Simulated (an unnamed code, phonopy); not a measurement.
Entries from a set of simulations; values are calculated unless marked as measured.

BP (F-43m): a volume series of phonon spectra. It takes space group F-43m (No. 216, cubic). Conventional cell: a = 4.490 Å, b = 4.490 Å, c = 4.490 Å, α = 90.00°, β = 90.00°, γ = 90.00°. Nearest to B lie 4 P at 1.94 Å. Nearest to P lie 4 B at 1.94 Å. Farther neighbours are not listed. The calculation used DFT LDA, scalar-relativistic, plane waves, PAW in the unnamed code and phonopy 4.10.0, with cutoff 420 eV, 12×12×12 k-mesh, fixed occupations, 4×4×4 q-mesh in one of its runs. The volume expansion coefficient at 300 K is 8.69 1e-6/K and the isothermal bulk modulus at 300 K is 171.1 GPa. The C_P at 300 K is 14.61 J/mol-atom/K. The Grüneisen parameter at 300 K is 0.701 and the mean mode Grüneisen parameter at 300 K is 0.687. It took 14 runs, 4.9 min in all on 4 threads of Arm Neoverse V2, shared host (the runs of this entry). Near room temperature BP expands by 8.69 × 10⁻⁶/K in volume by LDA, with C_P = 14.6 J/(mol K) per mole of atoms and B_T = 171 GPa. C_P at room temperature is 59 % of the classical 3R an atom, so the stiffest modes are still partly frozen out. The program's warnings: phonon interpolation lacks quadrupole term.

[Hosts, paths, dates, database ids (printed as entryN), source tags and the programs' standing remarks are cut or masked in the printed files.]

[A step with changed settings may run another functional than the one named; its input shows which.]
